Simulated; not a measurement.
# EuSi2Rh2: which magnetic order is lowest

Does EuSi2Rh2 prefer parallel or opposed moments?

Calculated with an electronic-structure code; LDA with U = 6 eV on Eu f; plane-wave spin-polarised DFT, collinear, default PAW files, self-consistent single point.

Most raw output is cut from this account.

In doubt: warnings of the run leave room for a lower electronic state (step 5), so energies may not be the lowest and differences between runs may mislead.

**1. The starting structure**

It takes space group I4/mmm (No. 139, tetragonal). The conventional cell has a = 4.097 Å, b = 4.097 Å, c = 10.237 Å, α = 90.00°, β = 90.00°, γ = 90.00°. Nearest to Eu lie 10 Si at 3.19 to 3.79 Å and 8 Rh at 3.28 Å. Nearest to Si lie 4 Rh at 2.39 Å and 5 Si at 2.66 to 3.80 Å and 5 Eu at 3.19 to 3.79 Å. Nearest to Rh lie 4 Si at 2.39 Å and 4 Rh at 2.90 Å and 4 Eu at 3.28 Å. Farther neighbours are not listed.

Coordinates:

```cif
data_structure
_symmetry_space_group_name_H-M 'I4/mmm'
_symmetry_Int_Tables_number 139
_cell_length_a 4.0975
_cell_length_b 4.0975
_cell_length_c 10.2374
_cell_angle_alpha 90.000
_cell_angle_beta 90.000
_cell_angle_gamma 90.000
_cell_volume 171.88
loop_
_atom_site_label
_atom_site_type_symbol
_atom_site_symmetry_multiplicity
_atom_site_Wyckoff_symbol
_atom_site_fract_x
_atom_site_fract_y
_atom_site_fract_z
_atom_site_occupancy
Eu1 Eu 2 a 0.00000 0.00000 0.00000 1
Si1 Si 4 e 0.50000 0.50000 0.12978 1
Rh1 Rh 4 d 0.00000 0.50000 0.25000 1
```

**2. Order 1, typed as ferro +**

The first start has every moment pointing the same way.

Input file input.yaml:

```yaml
crystal:
  lattice:
    - [-2.0487436857, 2.0487436857, 5.1187180252]
    - [2.0487436857, -2.0487436857, 5.1187180252]
    - [2.0487436857, 2.0487436857, -5.1187180252]
  atoms:
    - { symbol: Eu, position: [0.0, 0.0, 0.0], spin: 7.0 }
    - { symbol: Si, position: [0.62977701, 0.62977701, 0.0] }
    - { symbol: Si, position: [0.37022299, 0.37022299, 0.0] }
    - { symbol: Rh, position: [0.75, 0.25, 0.5] }
    - { symbol: Rh, position: [0.25, 0.75, 0.5] }
magnetization:
  spin_polarized: true
kpoints:
  mp_grid: { grid: [12, 12, 12] }
hamiltonian:
  xc: lda
  hubbard: { sites: [{ species: Eu, l: f, u_eff: 6.0 }] }
scf:
  occupations: { method: fermi_dirac, width: 0.1 }
checkpoint:
  write: ground.run
  compress: false
  write_wavefunctions: false
  write_every: 100000
```

Started as:

```sh
dft run input.yaml --threads 4 --pin off --max-ram 8192MiB --backend cpu --events-out ev --progress --plain --runs-dir out
```

Run time: 54 s. Hardware: 4 threads of Arm Neoverse V2, shared host; peak memory 1.2 GiB; 3.4 min of CPU time.

Site moment by atom:

```csv
atom,site moment (μB)
Eu1,6.87
Si2,0.00
Si3,0.00
Rh4,-0.01
Rh5,-0.01
```

The run ends ferromagnetic, with moments up to 6.87 μB.

**3. Run 2 (antiferro q=(0,1/2,0) +−)**

Wavevectors q are in fractions of the reciprocal vectors of the first cell as typed.

Opposed moments come next; the k mesh has the same density, so that energies compare.

This order needs a doubled cell of 10 atoms.

input.yaml, the sections that differ from step 2:

```yaml
crystal:
  lattice:
    - [-2.0487436857, 2.0487436857, 5.1187180252]
    - [4.0974873714, -4.0974873714, 10.2374360504]
    - [2.0487436857, 2.0487436857, -5.1187180252]
  atoms:
    - { symbol: Eu, position: [0.0, 0.0, 0.0], spin: 7.0 }
    - { symbol: Eu, position: [0.0, 0.5, 0.0], spin: -7.0 }
    - { symbol: Si, position: [0.62977701, 0.314888505, 0.0] }
    - { symbol: Si, position: [0.62977701, 0.814888505, 0.0] }
    - { symbol: Si, position: [0.37022299, 0.185111495, 0.0] }
    - { symbol: Si, position: [0.37022299, 0.685111495, 0.0] }
    - { symbol: Rh, position: [0.75, 0.125, 0.5] }
    - { symbol: Rh, position: [0.75, 0.625, 0.5] }
    - { symbol: Rh, position: [0.25, 0.375, 0.5] }
    - { symbol: Rh, position: [0.25, 0.875, 0.5] }
kpoints:
  mp_grid: { grid: [12, 6, 12] }
# magnetization, hamiltonian, scf, checkpoint: as in step 2
```

Run time: 5 min. Hardware: 4 threads; peak memory 4.8 GiB.

The run was cut off at its time limit.

**4. Run 3 (antiferro q=(1/2,1/2,1/2) +−)**

The density is converged from the given moments; the state reached depends on that start.

This order needs a doubled cell of 10 atoms.

input.yaml, the sections that differ from step 3:

```yaml
crystal:
  lattice:
    - [-4.0974873714, 4.0974873714, 10.2374360504]
    - [0.0, 0.0, 10.2374360504]
    - [0.0, 4.0974873714, 0.0]
  atoms:
    - { symbol: Eu, position: [0.0, 0.0, 0.0], spin: 7.0 }
    - { symbol: Eu, position: [0.5, 0.0, 0.0], spin: -7.0 }
    - { symbol: Si, position: [0.0, 0.62977701, 0.0] }
    - { symbol: Si, position: [0.5, 0.62977701, 0.0] }
    - { symbol: Si, position: [0.0, 0.37022299, 0.0] }
    - { symbol: Si, position: [0.5, 0.37022299, 0.0] }
    - { symbol: Rh, position: [0.0, 0.25, 0.5] }
    - { symbol: Rh, position: [0.5, 0.25, 0.5] }
    - { symbol: Rh, position: [0.5, 0.75, 0.5] }
    - { symbol: Rh, position: [0.0, 0.75, 0.5] }
kpoints:
  mp_grid: { grid: [6, 12, 12] }
# magnetization, hamiltonian, scf, checkpoint: as in step 3
```

It took 3.1 min on 4 threads; peak memory 2.4 GiB; 12 min of CPU time.

Site moment by atom:

| atom | site moment (μB) |
| --- | --- |
| Eu1 | 6.86 |
| Eu2 | -6.86 |
| Si3 | 0.00 |
| Si4 | 0.00 |
| Si5 | 0.00 |
| Si6 | 0.00 |
| Rh7 | 0.00 |
| Rh8 | 0.00 |
| Rh9 | 0.00 |
| Rh10 | 0.00 |

The run ends antiferromagnetic, with moments up to 6.86 μB, 0.250 meV an atom above the first run in free energy.

**5. Run 4 (antiferro q=(0,0,1/2) +−)**

A self-consistent run from these starting moments shows which magnetic state they lead to.

This order needs a doubled cell of 10 atoms.

This run holds the same structure in another cell (a 11.764 → 5.882 Å, b 10.237 → 5.882 Å, c 4.097 → 11.764 Å, α 90.0 → 139.2°, β 69.6 → 139.2°, γ 29.5 → 59.0°).

input.yaml, the sections that differ from step 4:

```yaml
crystal:
  lattice:
    - [-2.0487436857, 2.0487436857, 5.1187180252]
    - [2.0487436857, -2.0487436857, 5.1187180252]
    - [4.0974873714, 4.0974873714, -10.2374360504]
  atoms:
    - { symbol: Eu, position: [0.0, 0.0, 0.0], spin: 7.0 }
    - { symbol: Eu, position: [0.0, 0.0, 0.5], spin: -7.0 }
    - { symbol: Si, position: [0.62977701, 0.62977701, 0.0] }
    - { symbol: Si, position: [0.62977701, 0.62977701, 0.5] }
    - { symbol: Si, position: [0.37022299, 0.37022299, 0.0] }
    - { symbol: Si, position: [0.37022299, 0.37022299, 0.5] }
    - { symbol: Rh, position: [0.75, 0.25, 0.25] }
    - { symbol: Rh, position: [0.75, 0.25, 0.75] }
    - { symbol: Rh, position: [0.25, 0.75, 0.25] }
    - { symbol: Rh, position: [0.25, 0.75, 0.75] }
kpoints:
  mp_grid: { grid: [12, 12, 6] }
# magnetization, hamiltonian, scf, checkpoint: as in step 4
```

The job ended after 4.2 min (4 threads; peak memory 3.3 GiB).

The run ends antiferromagnetic, with moments up to 6.86 μB, 0.332 meV an atom above the first run in free energy.

**6. Energies of the orders**

Lowest of the starts tried; no proof of the ground state. Ranking, by row:

```csv
typed order,final state,order kept,energy over the lowest (meV an atom),energy (meV a magnetic atom),largest moment (μB),net moment (μB a cell),atoms
ferro +,ferromagnetic,yes,0,0,6.87,7.085,5
"antiferro q=(1/2,1/2,1/2) +-",antiferromagnetic,yes,0.25,1.248,6.86,0,10
"antiferro q=(0,0,1/2) +-",antiferromagnetic,yes,0.332,1.661,6.862,0,10
```

**7. Summary of results**

```yaml
lowest_state_found: ferromagnetic (typed ferro +)
largest_site_moment_in_that_state: 6.87 μB
net_moment_a_cell_in_that_state: 7.08 μB
next_state: antiferromagnetic, 1.25 meV a magnetic atom higher
```

**Reading.** Of the runs that finished, the ferromagnetic state from the start «ferro +» lies lowest, with moments up to 6.87 μB, 1.2 meV a magnetic atom below the next, an antiferromagnetic state. The two lowest states lie so close that the mesh, the functional or spin–orbit coupling could swap them. The moments on Eu change by no more than 1 % between the orders, so they keep their size. Not in the ranking, since the run did not finish: «antiferro q=(0,1/2,0) +−». These are free energies at a smearing of 0.1 eV; extrapolated to zero width the step to the next state is 1.67 meV a magnetic atom.

What this leaves open: Only free energies at a smearing of 0.1 eV are compared; with states at the Fermi level the differences shift at zero width. Only 3 distinct collinear end states were compared; further patterns, canted and longer-period orders are not in the ranking. The cell is a computed entry of a database, at its computed volume; whether it is the phase that this substance takes at low temperature was not checked, so the results belong to this structure alone. The 4f shell is half filled, so it carries no orbital moment to first order.

[Logs and program files are shortened in this print: banners, set-up blocks, solver, clock and traceback lines can be left out without a mark of their own.]

[Logs are printed without paths, hosts, clocks, repeated set-up lines and the standing remarks that a program may print on its own settings, such as how far it seeks lower states.]

[Hosts, paths, dates, database ids (printed as entryN), source tags and the programs' standing remarks are cut or masked in the printed files.]

[Where a cell is said to come from a database of computed structures, the database is the Materials Project.]
